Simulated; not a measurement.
**Optical spectrum of TiAl3, level by level**

Settings are changed, step by step, from a base run on TiAl3.

Method: DFT, PBE, plane-wave PAW, default files, scalar-relativistic, independent-particle optical response without local fields.

Report form: the programs' logs are mostly left out.

## (1) The starting structure

Symmetry: I4/mmm, No. 139, tetragonal system. Conventional cell: a = 3.822 Å, b = 3.822 Å, c = 8.561 Å, α = 90.00°, β = 90.00°, γ = 90.00°. Nearest to Ti lie 12 Al at 2.70 to 2.87 Å. Nearest to Al lie 8 Al at 2.70 to 2.87 Å and 4 Ti at 2.87 Å. Al has 4 Ti at 2.70 Å and 8 Al at 2.87 Å nearest. Farther neighbours are not listed.

Structure file:

```cif
data_structure
_symmetry_space_group_name_H-M 'I4/mmm'
_symmetry_Int_Tables_number 139
_cell_length_a 3.8222
_cell_length_b 3.8222
_cell_length_c 8.5613
_cell_angle_alpha 90.000
_cell_angle_beta 90.000
_cell_angle_gamma 90.000
_cell_volume 125.08
loop_
_atom_site_label
_atom_site_type_symbol
_atom_site_symmetry_multiplicity
_atom_site_Wyckoff_symbol
_atom_site_fract_x
_atom_site_fract_y
_atom_site_fract_z
_atom_site_occupancy
Ti1 Ti 2 a 0.00000 0.00000 0.00000 1
Al1 Al 4 d 0.50000 0.00000 0.25000 1
Al2 Al 2 b 0.50000 0.50000 0.00000 1
```

## (2) Spectrum

With the density converged, the vertical transitions are summed over the zone.

The input, input.yaml:

```yaml
crystal:
  lattice:
    - [-1.9111067713, 1.9111067713, 4.2806687947]
    - [1.9111067713, -1.9111067713, 4.2806687947]
    - [1.9111067713, 1.9111067713, -4.2806687947]
  atoms:
    - { symbol: Ti, position: [0.0, 0.0, 0.0] }
    - { symbol: Al, position: [0.25, 0.75, 0.5] }
    - { symbol: Al, position: [0.75, 0.25, 0.5] }
    - { symbol: Al, position: [0.5, 0.5, 0.0] }
kpoints:
  mp_grid: { grid: [11, 11, 11] }
scf:
  occupations: { method: fermi_dirac, width: 0.05 }
hamiltonian:
  xc: pbe
  pseudopotentials: { kind: paw }
output:
  optics:
    e_range: [0, 20]
    de: 0.05
    sigma: 0.1
    drude_damping: 0.03
    nscf_kmesh: { grid: [12, 12, 12] }
    bands: { spectra_wanted_up_to: 20 }
```

Started as:

```console
$ dft run input.yaml --threads 4 --pin off --max-ram 8192MiB --backend cpu --events-out ev --progress --plain --runs-dir out
```

Run time: 22 s. Hardware: 4 threads of Intel Xeon Platinum 8488C (Sapphire Rapids), shared host; peak memory 1.9 GiB; 84 s of CPU time.

Numbers from this step:

```
main peak of the optical conductivity above 1 eV, first axis : 4.393 eV
centre of weight of the strongest loss peak in the window    : 16.00 eV
Drude plasma energy, first axis                              : 4.340 eV
bands summed                                                 : 43
spectra valid up to                                          : 24.73 eV
program's estimate of the k-sum error in Im epsilon          : 0.21 %
electrons in the f-sum                                       : 15.76
```

The Im ε has structure finer than the step of the table below, so its rows give means over 1 eV, whole bins alone (the curve runs from 0.3 to 20 eV). Peaks (eV: height): E ∥ x or y 2.2: 34.0, 3.1: 28.1, 4.4: 25.6; E ∥ z 1.6: 35.3, 4.6: 31.4.

Im ε against photon energy; means over each step:

```tsv
photon energy (eV)	E ∥ x or y	E ∥ z
1	21.0	18.6
2	24.4	30.6
3	24.4	19.4
4	21.7	19.8
5	14.0	19.5
6	5.09	5.46
7	2.23	1.73
8	1.17	0.980
9	0.737	0.622
10	0.462	0.396
11	0.280	0.297
12	0.213	0.221
13	0.160	0.150
14	0.126	0.134
15	0.118	0.109
16	0.113	0.0879
17	0.0965	0.0693
18	0.0877	0.0644
19	0.0796	0.0529
```

## (3) Functional LDA

Another local or semilocal functional on the same cell shows how much of the result is the choice of functional.

This step: DFT, LDA, plane-wave PAW, default files, scalar-relativistic, independent-particle optical response without local fields.

Changes to input.yaml since step 2:

```diff
@@ -15,3 +15,3 @@
 hamiltonian:
-  xc: pbe
+  xc: lda
   pseudopotentials: { kind: paw }
```

Wall time 23 s (4 threads); peak memory 1.9 GiB.

Read-outs, printed or worked out from the files:

* main peak of the optical conductivity above 1 eV, first axis: 4.344 eV
* centre of weight of the strongest loss peak in the window: 15.95 eV
* Drude plasma energy, first axis: 4.299 eV
* spectra valid up to: 24.58 eV
* electrons in the f-sum: 15.70

The Im ε, E ∥ x or y has structure finer than the step of the table below, so its rows give means over 1 eV, whole bins alone (the curve runs from 0.3 to 20 eV). Peaks (eV: height): base run 2.2: 34.0, 3.1: 28.1, 4.4: 25.6; functional LDA 2.2: 34.0, 3.1: 27.9, 4.3: 26.0.

The runs together, line E ∥ x or y. Im ε, E ∥ x or y against photon energy; means over each step:

```tsv
photon energy (eV)	base run	functional LDA
1	21.0	21.2
2	24.4	24.6
3	24.4	24.6
4	21.7	22.7
5	14.0	13.3
6	5.09	4.86
7	2.23	2.14
8	1.17	1.14
9	0.737	0.717
10	0.462	0.444
11	0.280	0.270
12	0.213	0.206
13	0.160	0.155
14	0.126	0.125
15	0.118	0.118
16	0.113	0.113
17	0.0965	0.0939
18	0.0877	0.0871
19	0.0796	0.0788
```

The conductivity's main peak above 1 eV goes from 4.39 to 4.34 eV, the Drude plasma energy along the first axis goes from 4.34 to 4.30 eV and the centre of weight of the strongest loss peak goes from 16.0 to 15.9 eV, at about the same cost.

## (4) Functional r2SCAN

Against step 2, at the same geometry, the functional and the cutoff change.

One rung up from the GGA: a meta-GGA.

This step: DFT, r2SCAN, plane-wave PAW, default files, scalar-relativistic, independent-particle optical response without local fields.

Changes to input.yaml since step 3:

```diff
@@ -15,3 +15,3 @@
 hamiltonian:
-  xc: lda
+  xc: r2scan
   pseudopotentials: { kind: paw }
```

Total energies of two functionals don't compare. The cutoff isn't typed and follows the default for these files.

Run time: 44 s. Hardware: 4 threads; peak memory 2.2 GiB; 2.9 min of CPU time.

This step gave:

| Property | Result |
| --- | --- |
| main peak of the optical conductivity above 1 eV, first axis | 4.762 eV |
| centre of weight of the strongest loss peak in the window | 16.57 eV |
| Drude plasma energy, first axis | 4.530 eV |
| spectra valid up to | 26.26 eV |
| program's estimate of the k-sum error in Im epsilon | 0.23 % |
| electrons in the f-sum | 16.69 |

The Im ε, E ∥ x or y has structure finer than the step of the table below, so its rows give means over 0.5 eV, whole bins alone (the curve runs from 0.3 to 20 eV). Peaks (eV: height): base run 2.25: 34.0, 3.10: 28.1, 4.40: 25.6; functional r2SCAN 2.35: 32.4, 3.30: 26.8, 4.75: 22.5.

The runs together, line E ∥ x or y. Im ε, E ∥ x or y against photon energy; means over each step:

```tsv
photon energy (eV)	base run	functional r2SCAN
1.0	19.0	18.5
1.5	17.0	15.5
2.0	26.0	19.8
2.5	26.7	27.6
3.0	25.7	23.0
3.5	20.9	22.1
4.0	21.4	17.0
4.5	22.0	18.7
5.0	13.6	17.8
5.5	8.19	12.1
6.0	4.86	7.05
6.5	3.19	4.60
7.0	2.20	3.11
7.5	1.50	2.11
8.0	1.16	1.47
8.5	0.911	1.15
9.0	0.741	0.916
9.5	0.578	0.745
10.0	0.466	0.617
10.5	0.350	0.496
11.0	0.272	0.393
11.5	0.247	0.299
12.0	0.212	0.262
12.5	0.182	0.237
13.0	0.162	0.197
13.5	0.135	0.177
14.0	0.126	0.156
14.5	0.123	0.133
15.0	0.116	0.126
15.5	0.118	0.122
16.0	0.114	0.115
16.5	0.105	0.117
17.0	0.0948	0.111
17.5	0.0914	0.103
18.0	0.0879	0.0956
18.5	0.0855	0.0927
19.0	0.0788	0.0887
19.5	0.0723	0.0819
```

The conductivity's main peak above 1 eV goes from 4.39 to 4.76 eV, the Drude plasma energy along the first axis goes from 4.34 to 4.53 eV and the centre of weight of the strongest loss peak goes from 16.0 to 16.6 eV, at 2.0 times the base run's time.

## (5) Runs side by side

Times are for 4 threads of Intel Xeon Platinum 8488C (Sapphire Rapids), shared host. The series side by side:

```tsv
no.	run	Drude plasma energy, first axis (eV)	main peak of the optical conductivity above 1 eV, first axis (eV)	centre of weight of the strongest loss peak in the window (eV)	time	memory (GiB)
1	spectrum	4.340	4.393	16.00	22 s	1.9
2	functional LDA	4.299	4.344	15.95	23 s	1.9
3	functional r2SCAN	4.530	4.762	16.57	44 s	2.2
```

## (6) Results

```
main peak of the optical conductivity above 1 eV, first axis          : 4.39 eV
Drude plasma energy, first axis                                       : 4.34 eV
centre of weight of the strongest loss peak in the window, first axis : 16.0 eV
```

What this shows: The Drude plasma energy along the first axis moves most in “functional r2SCAN” (+4 %). It changes by under 1 % in “functional LDA”. Along x the bare Drude plasma energy is 4.3 eV; Re ε first rises through zero at 0.96 eV, far lower, because interband transitions screen the carriers. Im ε is 18 there, so the loss peak at that energy is weak. Across the runs of step 5 the Drude plasma energy, first axis runs from 4.30 eV (functional LDA) to 4.53 eV (functional r2SCAN), while the wall time spans a factor of 2.0. In the base run ε includes the program's bounded estimate of what the bands above those summed add. The carriers' damping of 0.03 eV is typed, not computed; at 0.8 eV the carriers give 4 % of Im ε along the first axis; the rest comes from the sum over bands, which at low energy also holds close bands and the noise of the mesh. The Fermi-Dirac width of 0.05 eV acts as an electron temperature of 580 K in the carriers' term.

[Logs are printed without paths, hosts, clocks, repeated set-up lines and the standing remarks that a program may print on its own settings, such as how far it seeks lower states.]

[Hosts, paths, dates, database ids (printed as entryN), source tags and the programs' standing remarks are cut or masked in the printed files.]
